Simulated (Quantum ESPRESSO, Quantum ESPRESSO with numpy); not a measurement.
# GaN under biaxial strain, [111] free, part 2 of 2

How do the gap, the valleys and the masses of GaN change in a film strained to its substrate, grown along [111]? The cell was relaxed beforehand at this level; its volume lies 2.9 % over that of the starting entry.

Quantum ESPRESSO 7.5; DFT PBE, scalar-relativistic, plane waves, PseudoDojo norm-conserving pseudopotentials, table sr-pbe-0.4.1-standard.

So far, gap (eV): step 4 (band edges, strain +0 %) 1.57; step 8 (strain 0.005) 1.49; step 10 (strain -0.01) 1.64; step 12 (strain 0.01) 1.41; step 14 (strain -0.015) 1.67.

## Step 15: Cell, strain +1.5 %

The cell differs from the one that the last finished run ended in (α 59.1 → 60.9°, β 59.1 → 60.9°, γ 59.1 → 60.9°; other edges change by under 0.2 %).

Input file relax.in:

```
&control
   calculation = 'relax'
   prefix = 'x'
   outdir = './tmp'
   pseudo_dir = './pseudo'
   tprnfor = .true.
   tstress = .true.
   forc_conv_thr = 1.5d-04
   etot_conv_thr = 1.0d-06
   nstep = 40
/
&system
   ibrav = 0
   nat = 2
   ntyp = 2
   ecutwfc = 84.0
   occupations = 'smearing'
   smearing = 'gaussian'
   degauss = 0.001
/
&electrons
   conv_thr = 1.0d-10
   mixing_beta = 0.7
   electron_maxstep = 100
/
&ions
/
ATOMIC_SPECIES
 Ga     69.7230  Ga.upf
 N      14.0070  N.upf
CELL_PARAMETERS angstrom
    -0.031992230    2.276864283    2.276864283
     2.276864283   -0.031992230    2.276864283
     2.276864283    2.276864283   -0.031992230
ATOMIC_POSITIONS crystal
 Ga     0.000000000   0.000000000   0.000000000
 N      0.250000000   0.250000000   0.250000000
K_POINTS automatic
 8 8 8 0 0 0
```

Run with:

```bash
OMP_NUM_THREADS=1 mpirun -n 4 pw.x -nk 4 -in relax.in > relax.out
```

The job ended after 19 s (4 MPI ranks of Arm Neoverse V2, shared host; peak memory 0.19 GiB; 74 s of CPU time).

With a free strain of -0.61 %, built into this cell, the stress on the free axis is gone.

## Step 16: Band edges, strain +1.5 %

Input file bands.in:

```
&control
  verbosity = 'high'
   calculation = 'bands'
   prefix = 'x'
   outdir = './tmp'
   pseudo_dir = './pseudo'
/
&system
  nbnd = 17
   ibrav = 0
   nat = 2
   ntyp = 2
   ecutwfc = 84.0
   occupations = 'smearing'
   smearing = 'gaussian'
   degauss = 0.001
/
&electrons
  diago_full_acc = .true.
  diago_thr_init = 1.0d-9
   conv_thr = 1.0d-10
   mixing_beta = 0.7
   electron_maxstep = 100
/
ATOMIC_SPECIES
 Ga     69.7230  Ga.upf
 N      14.0070  N.upf
CELL_PARAMETERS angstrom
    -0.031992230    2.276864283    2.276864283
     2.276864283   -0.031992230    2.276864283
     2.276864283    2.276864283   -0.031992230
ATOMIC_POSITIONS crystal
 Ga    -0.000909514  -0.000909514  -0.000909514
 N      0.250909514   0.250909514   0.250909514
K_POINTS crystal
 106
   0.000000000  0.000000000  0.000000000 1
  -0.000040734  0.002898994  0.002898994 1
   0.002898994 -0.000040734  0.002898994 1
   0.002898994  0.002898994 -0.000040734 1
   0.002021095  0.002021095  0.004099796 1
  -0.002078701  0.002078701  0.000000000 1
   0.002021095  0.004099796  0.002021095 1
  -0.002078701  0.000000000  0.002078701 1
      [... 98 more points cut here ...]
```

Run with:

```bash
OMP_NUM_THREADS=1 mpirun -n 4 pw.x -nk 4 -in bands.in > bands.out
```

Run time: 8.3 s. Hardware: 4 MPI ranks; peak memory 0.19 GiB; 33 s of CPU time.

Principal masses from central differences at 0.008 and 0.03 1/Å; none where several bands meet, where no mass tensor could be fitted or where the gap at the point is too small for a parabola; 0.04 and 0.08 1/Å away from Γ, extrapolated to zero step, since the plane-wave count jumps with k. Band extrema:

| band | point | k1 | k2 | k3 | valleys in the zone | degeneracy | E - E_VBM (eV) | direct gap there (eV) | m1 (m_e) | m2 (m_e) | m3 (m_e) | DOS mass of one valley (m_e) | conductivity mass (m_e) | non-parabolicity (1/eV) |
| --- | --- | --- | --- | --- | --- | --- | --- | --- | --- | --- | --- | --- | --- | --- |
| conduction | Γ | 0 | 0 | 0 | 1 | 1 | 1.333 | 1.333 | 0.129 | 0.129 | 0.134 | 0.131 | 0.131 | - |
| valence | Γ | 0 | 0 | 0 | 1 | 1 | 0 | 1.333 | 0.118 | 2.21 | 2.21 | 0.834 | 0.321 | 6 |

The gap is 1.333 eV, -241 meV against the first member of the series.

## Step 17: Cell, strain -2 %

The cell differs from the one that the last finished run ended in (α 60.9 → 58.7°, β 60.9 → 58.7°, γ 60.9 → 58.7°; other edges change by under 0.2 %).

Edit relax.in of step 15 so:

```diff
@@ -31,5 +31,5 @@
 CELL_PARAMETERS angstrom
-    -0.031992230    2.276864283    2.276864283
-     2.276864283   -0.031992230    2.276864283
-     2.276864283    2.276864283   -0.031992230
+     0.043540665    2.272781435    2.272781435
+     2.272781435    0.043540665    2.272781435
+     2.272781435    2.272781435    0.043540665
 ATOMIC_POSITIONS crystal
```

Run with:

```bash
OMP_NUM_THREADS=1 mpirun -n 4 pw.x -nk 4 -in relax.in > relax.out
```

Elapsed: 19 s, on 4 MPI ranks; peak memory 0.19 GiB; 75 s of CPU time.

With a free strain of +0.87 %, built into this cell, the stress on the free axis is gone.

## Step 18: Band edges, strain -2 %

Input file bands.in:

```
&control
  verbosity = 'high'
   calculation = 'bands'
   prefix = 'x'
   outdir = './tmp'
   pseudo_dir = './pseudo'
/
&system
  nbnd = 17
   ibrav = 0
   nat = 2
   ntyp = 2
   ecutwfc = 84.0
   occupations = 'smearing'
   smearing = 'gaussian'
   degauss = 0.001
/
&electrons
  diago_full_acc = .true.
  diago_thr_init = 1.0d-9
   conv_thr = 1.0d-10
   mixing_beta = 0.7
   electron_maxstep = 100
/
ATOMIC_SPECIES
 Ga     69.7230  Ga.upf
 N      14.0070  N.upf
CELL_PARAMETERS angstrom
     0.043540665    2.272781435    2.272781435
     2.272781435    0.043540665    2.272781435
     2.272781435    2.272781435    0.043540665
ATOMIC_POSITIONS crystal
 Ga     0.001437132   0.001437132   0.001437132
 N      0.248562868   0.248562868   0.248562868
K_POINTS crystal
 106
   0.000000000  0.000000000  0.000000000 1
   0.000055438  0.002893795  0.002893795 1
   0.002893795  0.000055438  0.002893795 1
   0.002893795  0.002893795  0.000055438 1
   0.002085423  0.002085423  0.004092444 1
  -0.002007022  0.002007022  0.000000000 1
   0.002085423  0.004092444  0.002085423 1
  -0.002007022  0.000000000  0.002007022 1
      [... 98 more points cut here ...]
```

Run with:

```bash
OMP_NUM_THREADS=1 mpirun -n 4 pw.x -nk 4 -in bands.in > bands.out
```

Run time: 8.1 s. Hardware: 4 MPI ranks; peak memory 0.19 GiB.

Principal masses from central differences at 0.008 and 0.03 1/Å; none where several bands meet, where no mass tensor could be fitted or where the gap at the point is too small for a parabola; 0.04 and 0.08 1/Å away from Γ, extrapolated to zero step, since the plane-wave count jumps with k. Band extrema:

| band | point | k1 | k2 | k3 | valleys in the zone | degeneracy | E - E_VBM (eV) | direct gap there (eV) | m1 (m_e) | m2 (m_e) | m3 (m_e) | DOS mass of one valley (m_e) | conductivity mass (m_e) | non-parabolicity (1/eV) |
| --- | --- | --- | --- | --- | --- | --- | --- | --- | --- | --- | --- | --- | --- | --- |
| conduction | Γ | 0 | 0 | 0 | 1 | 1 | 1.692 | 1.692 | 0.15 | 0.163 | 0.163 | 0.158 | 0.158 | - |
| valence | Γ | 0 | 0 | 0 | 1 | 2 | 0 | 1.692 | - | - | - | - | - | - |

The gap is 1.692 eV, +117 meV against the first member of the series.

## Step 19: Cell, strain +2 %

The cell differs from the one that the last finished run ended in (a 3.214 → 3.221 Å, b 3.214 → 3.221 Å, c 3.214 → 3.221 Å, α 58.7 → 61.2°, β 58.7 → 61.2°, γ 58.7 → 61.2°).

Edit relax.in of step 17 so:

```diff
@@ -31,5 +31,5 @@
 CELL_PARAMETERS angstrom
-     0.043540665    2.272781435    2.272781435
-     2.272781435    0.043540665    2.272781435
-     2.272781435    2.272781435    0.043540665
+    -0.042492890    2.277737299    2.277737299
+     2.277737299   -0.042492890    2.277737299
+     2.277737299    2.277737299   -0.042492890
 ATOMIC_POSITIONS crystal
```

Run with:

```bash
OMP_NUM_THREADS=1 mpirun -n 4 pw.x -nk 4 -in relax.in > relax.out
```

It took 20 s on 4 MPI ranks; peak memory 0.19 GiB; 81 s of CPU time.

With a free strain of -0.80 %, built into this cell, the stress on the free axis is gone.

## Step 20: Band edges, strain +2 %

Input file bands.in:

```
&control
  verbosity = 'high'
   calculation = 'bands'
   prefix = 'x'
   outdir = './tmp'
   pseudo_dir = './pseudo'
/
&system
  nbnd = 17
   ibrav = 0
   nat = 2
   ntyp = 2
   ecutwfc = 84.0
   occupations = 'smearing'
   smearing = 'gaussian'
   degauss = 0.001
/
&electrons
  diago_full_acc = .true.
  diago_thr_init = 1.0d-9
   conv_thr = 1.0d-10
   mixing_beta = 0.7
   electron_maxstep = 100
/
ATOMIC_SPECIES
 Ga     69.7230  Ga.upf
 N      14.0070  N.upf
CELL_PARAMETERS angstrom
    -0.042492890    2.277737299    2.277737299
     2.277737299   -0.042492890    2.277737299
     2.277737299    2.277737299   -0.042492890
ATOMIC_POSITIONS crystal
 Ga    -0.001179430  -0.001179430  -0.001179430
 N      0.251179430   0.251179430   0.251179430
K_POINTS crystal
 106
   0.000000000  0.000000000  0.000000000 1
  -0.000054104  0.002900105  0.002900105 1
   0.002900105 -0.000054104  0.002900105 1
   0.002900105  0.002900105 -0.000054104 1
   0.002012427  0.002012427  0.004101368 1
  -0.002088941  0.002088941  0.000000000 1
   0.002012427  0.004101368  0.002012427 1
  -0.002088941  0.000000000  0.002088941 1
      [... 98 more points cut here ...]
```

Run with:

```bash
OMP_NUM_THREADS=1 mpirun -n 4 pw.x -nk 4 -in bands.in > bands.out
```

Wall time 8.9 s (4 MPI ranks); peak memory 0.19 GiB.

Principal masses from central differences at 0.008 and 0.03 1/Å; none where several bands meet, where no mass tensor could be fitted or where the gap at the point is too small for a parabola; 0.04 and 0.08 1/Å away from Γ, extrapolated to zero step, since the plane-wave count jumps with k. Band extrema:

| band | point | k1 | k2 | k3 | valleys in the zone | degeneracy | E - E_VBM (eV) | direct gap there (eV) | m1 (m_e) | m2 (m_e) | m3 (m_e) | DOS mass of one valley (m_e) | conductivity mass (m_e) | non-parabolicity (1/eV) |
| --- | --- | --- | --- | --- | --- | --- | --- | --- | --- | --- | --- | --- | --- | --- |
| conduction | Γ | 0 | 0 | 0 | 1 | 1 | 1.254 | 1.254 | 0.125 | 0.125 | 0.13 | 0.126 | 0.126 | - |
| valence | Γ | 0 | 0 | 0 | 1 | 1 | 0 | 1.254 | 0.116 | 2.12 | 2.12 | 0.805 | 0.313 | 5.1 |

The gap is 1.254 eV, -321 meV against the first member of the series.

## Step 21: The series

This step: DFT PBE, scalar-relativistic, plane waves, PseudoDojo norm-conserving pseudopotentials, table sr-pbe-0.4.1-standard (Quantum ESPRESSO with numpy post-processing).

In-plane strain imposed, axis 111 free. Series, by row:

| imposed strain | strain of the first free axis | strain of the second free axis | pressure (GPa) | volume (Å³/atom) | gap (eV) | VBM | CBM | electron conductivity mass (m_e) | hole conductivity mass (m_e) | next valence level below the top (eV) |
| --- | --- | --- | --- | --- | --- | --- | --- | --- | --- | --- |
| -0.02 | 0.00871 | - | 5.89 | 11.4 | 1.692 | Γ | Γ | 0.158 | 1.05 | - |
| -0.015 | 0.00649 | - | 4.34 | 11.49 | 1.669 | Γ | Γ | 0.155 | 1.09 | - |
| -0.01 | 0.00429 | - | 2.84 | 11.59 | 1.641 | Γ | Γ | 0.152 | 1.11 | 0.093 |
| -0.005 | 0.00215 | - | 1.4 | 11.68 | 1.61 | Γ | Γ | 0.148 | 1.14 | 0.045 |
| 0 | 0 | - | 0.01 | 11.77 | 1.575 | Γ | Γ | 0.144 | 1 | - |
| 0.005 | -0.00203 | - | -1.33 | 11.86 | 1.494 | Γ | Γ | 0.14 | - | 0.0413 |
| 0.01 | -0.00408 | - | -2.61 | 11.96 | 1.414 | Γ | Γ | 0.135 | 0.33 | 0.0799 |
| 0.015 | -0.0061 | - | -3.84 | 12.05 | 1.333 | Γ | Γ | 0.131 | 0.321 | 0.1154 |
| 0.02 | -0.00802 | - | -5.02 | 12.15 | 1.254 | Γ | Γ | 0.126 | 0.313 | - |

## Step 22: Outcome

* strain -2 %: gap 1.692 eV, electron conductivity mass 0.158 mₑ
* strain -1.5 %: gap 1.669 eV, electron conductivity mass 0.155 mₑ
* strain -1 %: gap 1.641 eV, electron conductivity mass 0.152 mₑ
* strain -0.5 %: gap 1.610 eV, electron conductivity mass 0.148 mₑ
* strain +0 %: gap 1.575 eV, electron conductivity mass 0.144 mₑ
* strain +0.5 %: gap 1.494 eV, electron conductivity mass 0.14 mₑ
* strain +1 %: gap 1.414 eV, electron conductivity mass 0.135 mₑ
* strain +1.5 %: gap 1.333 eV, electron conductivity mass 0.131 mₑ
* strain +2 %: gap 1.254 eV, electron conductivity mass 0.126 mₑ

In words: Under compression the gap changes by +58 meV for each per cent of compression (line through 5 points, worst residual 4 meV). Under tension the gap changes by -161 meV for each per cent of tension (line through 5 points, worst residual 0 meV). At small strain the free axis responds with -0.42 times the imposed strain. The strain splits the valence top: the next level lies 93 meV below it at -1 % and 80 meV below it at +1 %. Without spin–orbit coupling, spacings that are not well above its splitting, and the hole masses, are not those of the real crystal. The structure type is kept, and no dislocations or phase changes relieve the strain. Valleys keep the names that they have in the unstrained crystal. Masses in the series are curvatures where the edge is a single band and thermal averages where it is degenerate or crowded, so they are not all alike in kind. Semilocal functionals usually give gaps that are too small, and light masses that are too light along with them. Spin–orbit coupling is left out, which can shift and split bands of the heavier elements.

[Launcher and loader lines and one remark on files are left out of these logs.]

[Logs are printed without paths, hosts, clocks, repeated set-up lines and the standing remarks that a program may print on its own settings, such as how far it seeks lower states.]

[Hosts, paths, dates, database ids (printed as entryN), source tags and the programs' standing remarks are cut or masked in the printed files.]
